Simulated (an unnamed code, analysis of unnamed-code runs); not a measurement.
## YPO4 (I4_1/amd): the host for defect calculations

Aim: the runs on the perfect crystal YPO4 (I4_1/amd) that a defect calculation needs first.

Method: plane-wave PAW DFT, LDA; relaxation of the host's cell and atoms, in the first sound run; inputs show where later runs differ, in the unnamed code.

Report form: the programs' logs are mostly left out.

## 1. Set-up

The structure is tetragonal, space group I4_1/amd (No. 141). The conventional cell has a = 6.890 Å, b = 6.890 Å, c = 6.024 Å, α = 90.00°, β = 90.00°, γ = 90.00°. Nearest to Y lie 8 O at 2.31 to 2.38 Å. Nearest to P lie 4 O at 1.54 Å. O has 1 P at 1.54 Å and 2 Y at 2.31 to 2.38 Å nearest. Farther neighbours and most contacts between anions are not listed.

## 2. Host cell relaxation

Lattice and positions are set free, within the symmetry that the program keeps.

File cell/input.yaml:

```yaml
crystal:
  lattice:
    - [-3.4449219, 3.4449219, 3.0118727]
    - [3.4449219, -3.4449219, 3.0118727]
    - [3.4449219, 3.4449219, -3.0118727]
  atoms:
    - { symbol: "Y", position: [0.0, 0.0, 0.0] }
    - { symbol: "Y", position: [0.75, 0.25, 0.5] }
    - { symbol: P, position: [0.25, 0.75, 0.5] }
    - { symbol: P, position: [0.5, 0.5, 0.0] }
    - { symbol: O, position: [0.1664078, 0.34105498, 0.82535282] }
    - { symbol: O, position: [0.09105498, 0.76570216, 0.67464718] }
    - { symbol: O, position: [0.09105498, 0.4164078, 0.32535282] }
    - { symbol: O, position: [0.51570216, 0.34105498, 0.17464718] }
    - { symbol: O, position: [0.65894502, 0.48429784, 0.82535282] }
    - { symbol: O, position: [0.5835922, 0.90894502, 0.67464718] }
    - { symbol: O, position: [0.23429784, 0.90894502, 0.32535282] }
    - { symbol: O, position: [0.65894502, 0.8335922, 0.17464718] }
basis:
  ecutwfc: 420
  xc_grid: 2
hamiltonian:
  xc: lda
kpoints:
  mp_grid: { grid: [6, 6, 6] }
scf:
  occupations: { method: fixed }
  max_iter: 100
relax:
  f_tol: 0.005
  max_steps: 60
  cell: {}
output:
  forces: true
  stress: true
checkpoint:
  write: "../cell.run"
  compress: false
  write_wavefunctions: false
  write_every: 100000
```

Command:

```
$ dft run input.yaml --threads 4 --pin off --max-ram 7536MiB --backend cpu --events-out ev --progress --plain --runs-dir out
```

Wall time 26 s (4 threads of Arm Neoverse V1, shared host); peak memory 0.58 GiB; 99 s of CPU time.

Relaxation path:

```
step  energy less that of the first step (eV)  largest force component (eV/Å)  pressure (GPa)  volume (Å³)
   1                                   0.0000                          0.3032           -4.25       142.97
   2                                  -0.0897                          0.1777            2.93       135.98
   3                                  -0.1095                          0.0269           -0.17       138.71
   4                                  -0.1108                          0.0148           -0.01       138.54
   5                                  -0.1084                          0.1224           -0.37       138.60
   6                                  -0.1111                          0.0009            0.01       138.51
   7                                  -0.0894                          0.0016           -0.26       138.51
   8                                  -0.0907                          0.0026           -0.01       138.31
  9*                                  -0.0898                          0.0026           -0.01       138.31
```

Relaxation steps marked * repeat the geometry before them on a plane-wave basis chosen anew for their cell, so energy and pressure can jump there. The log counts 2 steps on a newly chosen plane-wave basis, not all of them marked here; energy and pressure can jump at such steps. Relaxation step 5 was tried and not accepted.

The run keeps the 16 symmetry operations that it works with, so distortions that break them were not tested.

```
conventional cell, symmetrised  before  after  change
                         a (Å)   6.890  6.812  -1.1 %
                         b (Å)   6.890  6.812  -1.1 %
                         c (Å)   6.024  5.961  -1.0 %
              volume (Å³/atom)   11.91  11.53  -3.3 %
```

The atoms that moved most (Å, as changes of fractional coordinates times the final cell):

```
atom      dx      dy      dz  length
  O6   0.011   0.000  -0.013   0.017
  O8   0.000   0.011  -0.013   0.017
 O11   0.000  -0.011   0.013   0.017
  O9  -0.011   0.000   0.013   0.017
  O7  -0.011   0.000  -0.013   0.017
  O5   0.000  -0.011  -0.013   0.017
 O10   0.000   0.011   0.013   0.017
 O12   0.011   0.000   0.013   0.017
```

Numbers from this step:

| Item | Value |
| --- | --- |
| pressure | -0.01410 GPa |

The relaxation ends with a largest force component of 0.0026 eV/Å and a pressure of -0.01 GPa.

## 3. Defect free supercell on its symmetric sites

This cell, the one that will hold the defects, is built from the relaxed host. It is run at the k-points of the defect runs; forces that show here come from the change of settings, chiefly the coarser sampling.

This step: plane-wave PAW DFT, LDA; single point of the defect-free supercell (unnamed code).

System of this step: YPO4 (I4_1/amd). The cell holds 48 atoms: 8 Y, 8 P and 32 O. Cell: a = 9.052 Å, b = 9.052 Å, c = 9.634 Å, α = 57.9°, β = 57.9°, γ = 64.3°.

File pristine.point/input.yaml:

```yaml
crystal:
  lattice:
    - [0.0, 6.8120032221, 5.961320213]
    - [6.8120032221, 0.0, 5.961320213]
    - [6.8120032221, 6.8120032221, 0.0]
  atoms:
    - { symbol: "Y", position: [0.0, 0.0, 0.0] }
    - { symbol: "Y", position: [0.25, 0.25, 0.25] }
    - { symbol: "Y", position: [0.5, 0.5, 0.5] }
    - { symbol: "Y", position: [0.75, 0.75, 0.75] }
    - { symbol: "Y", position: [0.125, 0.625, 0.875] }
    - { symbol: "Y", position: [0.375, 0.875, 0.125] }
    - { symbol: "Y", position: [0.625, 0.125, 0.375] }
    - { symbol: "Y", position: [0.875, 0.375, 0.625] }
    - { symbol: P, position: [0.125, 0.625, 0.375] }
    - { symbol: P, position: [0.375, 0.875, 0.625] }
    - { symbol: P, position: [0.625, 0.125, 0.875] }
    - { symbol: P, position: [0.875, 0.375, 0.125] }
    - { symbol: P, position: [0.0, 0.0, 0.5] }
    - { symbol: P, position: [0.25, 0.25, 0.75] }
    - { symbol: P, position: [0.5, 0.5, 0.0] }
    - { symbol: P, position: [0.75, 0.75, 0.25] }
[... 28 atom lines left out ...]
    - { symbol: O, position: [0.2424259631, 0.4186537712, 0.7575740369] }
    - { symbol: O, position: [0.4924259631, 0.6686537712, 0.0075740369] }
    - { symbol: O, position: [0.7424259631, 0.9186537712, 0.2575740369] }
    - { symbol: O, position: [0.9924259631, 0.1686537712, 0.5075740369] }
basis:
  ecutwfc: 420
  xc_grid: 2
hamiltonian:
  xc: lda
kpoints:
  mp_grid: { grid: [1, 1, 1] }
scf:
  occupations: { method: fermi_dirac, width: 0.01 }
  max_iter: 80
output:
  forces: true
checkpoint:
  write: "../pristine.point.run"
  compress: false
  write_wavefunctions: false
  write_every: 100000
```

The job ended after 2.6 s (4 threads; peak memory 0.66 GiB; 9.3 s of CPU time).

## 4. Defect free supercell relaxed from displaced atoms

This step: plane-wave PAW DFT, LDA; relaxation of the defect-free supercell from random displacements, a test of the host's stability (unnamed code).

pristine.rattled/input.yaml, as its differences from pristine.point/input.yaml of step 3:

```diff
@@ -66,4 +66,8 @@
   forces: true
+relax:
+  f_tol: 0.01
+  max_steps: 120
+  random_displacement: { amplitude: 0.08, seed: 2809 }
 checkpoint:
-  write: "../pristine.point.run"
+  write: "../pristine.rattled.run"
   compress: false
```

It took 11 s on 4 threads; peak memory 0.66 GiB.

The steps of the relaxation:

```
step  energy less that of the first step (eV)  largest force component (eV/Å)
   1                                   0.0000                          6.6389
   2                                  -2.8928                          4.1667
   3                                  -4.3716                          0.0970
   4                                  -4.3772                          0.0026
   5                                  -4.3772                          0.0025
```

The relaxation ends 91 meV an atom lower than the displaced start, with a largest force component of 0.0025 eV/Å.

## 5. Summary of results

| Item | Value |
| --- | --- |
| primitive cell vectors, lengths | 5.664, 5.664, 5.664 Å |
| symmetric supercell less the displaced and relaxed one | 0.000 eV |

Step 2: The cell shrank by 3.3 % in volume. Step 2: From the first step to the last the energy fell by 0.090 eV, across changes of basis, and the largest move was 0.017 Å (O6 and 7 other atoms alike). Step 4: The energy fell by 4.377 eV from the randomly displaced start; the atoms end within 0.005 Å of the sites as typed, once the mean shift is taken out. The displaced cell ends within 0.01 eV of the symmetric one, so no lower structure shows in this supercell. All at zero temperature.

[Logs are printed without paths, hosts, clocks, repeated set-up lines and the standing remarks that a program may print on its own settings, such as how far it seeks lower states.]

[Hosts, paths, dates, database ids (printed as entryN), source tags and the programs' standing remarks are cut or masked in the printed files.]

[Runs of the host that timed out are not shown.]

[For some hosts the program warned that the k-mesh of the response run may be too coarse for force constants and the static dielectric constant; such warnings are not always shown.]
